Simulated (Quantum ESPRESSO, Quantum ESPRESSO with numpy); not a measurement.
# Strain and the band edges of CdBr2, part 3 of 3

What does a small strain do to the gap and valleys of CdBr2? The cell was relaxed beforehand at this level; its volume lies 3.7 % under that of the starting entry.

Quantum ESPRESSO 7.5; DFT LDA, scalar-relativistic, plane waves, GBRV ultrasoft pseudopotentials.

So far. Step 2 (Ground state): At this level the gap is 2.55 eV on the k-mesh of the self-consistent run, which can miss the band edges. Step 3 (Effective masses): The refined gap is 2.549 eV, within a few meV of the value on the ground-state mesh.

The database entry behind the starting cell has ideal inner coordinates that were not refined, so it need not match the best structure at ambient conditions.

### 15. Strained cell: along z, -1 %

The input, bands.in:

```
&CONTROL
  verbosity = 'high'
  calculation   = 'bands'
  prefix        = 'x'
  outdir        = './tmp'
  pseudo_dir    = './pseudo'
/
&SYSTEM
  nbnd = 19
  ibrav       = 0
  nat         = 3
  ntyp        = 2
  ecutwfc     = 40.0
  ecutrho     = 240.0
  occupations = 'fixed'
/
&ELECTRONS
  diago_full_acc = .true.
  diago_thr_init = 1.0d-9
  conv_thr         = 1.0d-10
  mixing_beta      = 0.7
  electron_maxstep = 100
/
ATOMIC_SPECIES
 Cd    112.4140  Cd.upf
 Br     79.9040  Br.upf
CELL_PARAMETERS angstrom
     1.958595541    1.130795663    6.033818147
    -1.958595541    1.130795663    6.033818147
     0.000000000   -2.261591325    6.033818147
ATOMIC_POSITIONS crystal
 Cd     0.000000000   0.000000000   0.000000000
 Br     0.248073044   0.248073044   0.248073044
 Br     0.751926956   0.751926956   0.751926956
K_POINTS crystal
 7
   0.000000000  0.000000000  0.000000000 1
   0.000000000  0.500000000  0.500000000 1
   0.500000000  0.000000000  0.500000000 1
   0.500000000  0.500000000  0.000000000 1
   0.000000000 -0.174656151  0.174656151 1
  -0.174656151  0.000000000  0.174656151 1
  -0.174656151  0.174656151  0.000000000 1
```

Launch:

```
OMP_NUM_THREADS=1 mpirun -n 4 pw.x -nk 4 -in bands.in > bands.out
```

Log:

```text
[banner, memory and clock lines left out]
Program PWSCF v.7.5

     Atomic positions and unit cell read from directory:
     ./tmp/x.save/

     Message from routine setup:
     using ibrav=0 with symmetry is DISCOURAGED, use correct ibrav instead

     G-vector sticks info

     bravais-lattice index     =            0
     lattice parameter (alat)  =      12.1769  a.u.
     unit-cell volume          =     541.0893 (a.u.)^3
     number of atoms/cell      =            3
     number of atomic types    =            2
     number of electrons       =        26.00
[...]
12.2363  12.8011  14.4697

          k = 0.8225-0.4749 0.3560 (  2314 PWs)   bands (ev):

[...]
12.2363  12.8011  14.4697

          k = 0.0000 0.9497 0.3560 (  2314 PWs)   bands (ev):

[...]
12.2363  12.8011  14.4697

     [... levels at further points cut ...]
          k =-0.5746 0.0000-0.0000 (  2319 PWs)   bands (ev):

    -9.7216  -9.3012  -2.9039  -2.7873  -2.6924  -2.6405  -2.5767   0.5442
     1.7541   1.9630   2.9681   3.1702   4.2087   8.5616  10.6153  11.3543
    12.7407  13.5903  13.7710

     XML data file, pseudopotentials, collected wavefunctions
```

It took 3.5 s on 4 MPI ranks of Intel Xeon Platinum 8488C (Sapphire Rapids), shared host; peak memory 0.18 GiB; 13 s of CPU time.

From the highest filled level of the list; bands 1 to 13 are filled. Levels at the listed points:

```tsv
k1	k2	k3	band 11 (eV)	band 12 (eV)	band 13 (eV)	band 14 (eV)	band 15 (eV)	band 16 (eV)
0	0	0	-0.2906	-0.2906	-0.2376	2.52	4.905	7.684
0	0.5	0.5	-1.488	-0.1405	-0.039	3.064	5.25	7.346
0.5	0	0.5	-1.488	-0.1405	-0.039	3.064	5.25	7.346
0.5	0.5	0	-1.488	-0.1405	-0.039	3.064	5.25	7.346
0	-0.1747	0.1747	-1.241	-1.039	0	4.353	6.407	7.146
-0.1747	0	0.1747	-1.241	-1.039	0	4.353	6.407	7.146
-0.1747	0.1747	0	-1.241	-1.039	0	4.353	6.407	7.146
```

### 16. Deformation potentials

Levels of different cells share no zero. Differences between bands need none; single edges are taken against the potential at the nuclei.

This step: DFT LDA, scalar-relativistic, plane waves, GBRV ultrasoft pseudopotentials (Quantum ESPRESSO with numpy post-processing).

Numbers from this step:

```
modulus for uniform scaling (Voigt)     : 25.8 GPa
conduction volume potential             : -2.183 eV, from the electrostatic potential at the nuclei
valence volume potential                : -1.855 eV, from the electrostatic potential at the nuclei
longitudinal constants                  : 55.8, 55.8, 26.4 GPa, along x, y and z of the run's Cartesian frame, ions relaxed
effective acoustic potentials           : 2.25, 2.35 eV, electrons and holes, as the scattering model takes them: the volume part, with a shear part where a uniaxial potential or b and d were obtained; below cubic symmetry the r.m.s. over the strain directions that were run, each counted once
bulk modulus                            : 21.7 GPa
volume deformation potential of the gap : -0.329 eV, dE_gap/dlnV
pressure coefficient of the gap         : -57.8 meV/GPa
```

Central differences at +-0.01; hydro per unit volume strain; mean over a degenerate set; potential at the nuclei: smooth potential under a Gaussian of 0.2 Å, mean over atoms; neither reference gives absolute potentials. Deformation, by row:

```tsv
strain	band	point	kx (Å⁻¹)	ky (Å⁻¹)	kz (Å⁻¹)	dE/d(strain), from the electrostatic potential at the nuclei (eV)	the same from the deepest semicore band (eV)	lowest branch less the mean (eV)	highest branch less the mean (eV)
hydro	conduction	Γ	0	0	0	-2.183	-	-	-
hydro	conduction	F	-0.802	-0.463	0.344	0.722	-	-	-
hydro	valence	Γ-S_0 0.51	0.28	-0.485	0	-1.855	-	-	-
xx	conduction	Γ	0	0	0	-3.186	-	-	-
xx	conduction	F	-0.802	-0.463	0.344	1.473	-	-	-
xx	conduction	F	0	0.926	0.344	-1.358	-	-	-
xx	valence	Γ-S_0 0.51	0.28	-0.485	0	-1.535	-	-	-
xx	valence	Γ-S_0 0.51	-0.56	0	0	-0.719	-	-	-
zz	conduction	Γ	0	0	0	-0.052	-	-	-
zz	conduction	F	-0.802	-0.463	0.344	1.246	-	-	-
zz	valence	Γ-S_0 0.51	0.28	-0.485	0	-3.055	-	-	-
```

One per cent more volume, by uniform scaling, moves the gap of 2.55 eV by -3 meV.

### 17. What came out

| Item | Value |
| --- | --- |
| modulus for uniform scaling (Voigt) | 25.8 GPa |
| conduction volume potential | -2.183 eV, from the electrostatic potential at the nuclei |
| valence volume potential | -1.855 eV, from the electrostatic potential at the nuclei |
| longitudinal constants | 55.8, 55.8, 26.4 GPa, along x, y and z of the run's Cartesian frame, ions relaxed |
| effective acoustic potentials | 2.25, 2.35 eV, electrons and holes, as the scattering model takes them: the volume part, with a shear part where a uniaxial potential or b and d were obtained; below cubic symmetry the r.m.s. over the strain directions that were run, each counted once |
| bulk modulus | 21.7 GPa |
| volume deformation potential of the gap | -0.329 eV, dE_gap/dlnV |
| pressure coefficient of the gap | -57.8 meV/GPa |

What this shows: The gap changes by -0.33 eV per unit of uniform volume strain, and by -58 meV per GPa of hydrostatic pressure. Uniform shrinking of the cell opens the gap. Pressure strains the axes unevenly, so the pressure coefficient follows from the strain along each axis and is not the volume potential over the bulk modulus. Differences between bands need no reference. Shifts of a single edge depend on the reference, and the one used here is not absolute. Spin–orbit coupling is left out, which can shift and split bands of the heavier elements. If the crystal is layered, the relaxed spacing and all that follows from it lack the dispersion forces that bind the layers. Below cubic symmetry pressure strains the axes unequally, so the pressure coefficient is built from the potentials along the axes and differs from −a/B.

[Launcher and loader lines and one remark on files are left out of these logs.]

[Logs are printed without paths, hosts, clocks, repeated set-up lines and the standing remarks that a program may print on its own settings, such as how far it seeks lower states.]

[Hosts, paths, dates, database ids (printed as entryN), source tags and the programs' standing remarks are cut or masked in the printed files.]
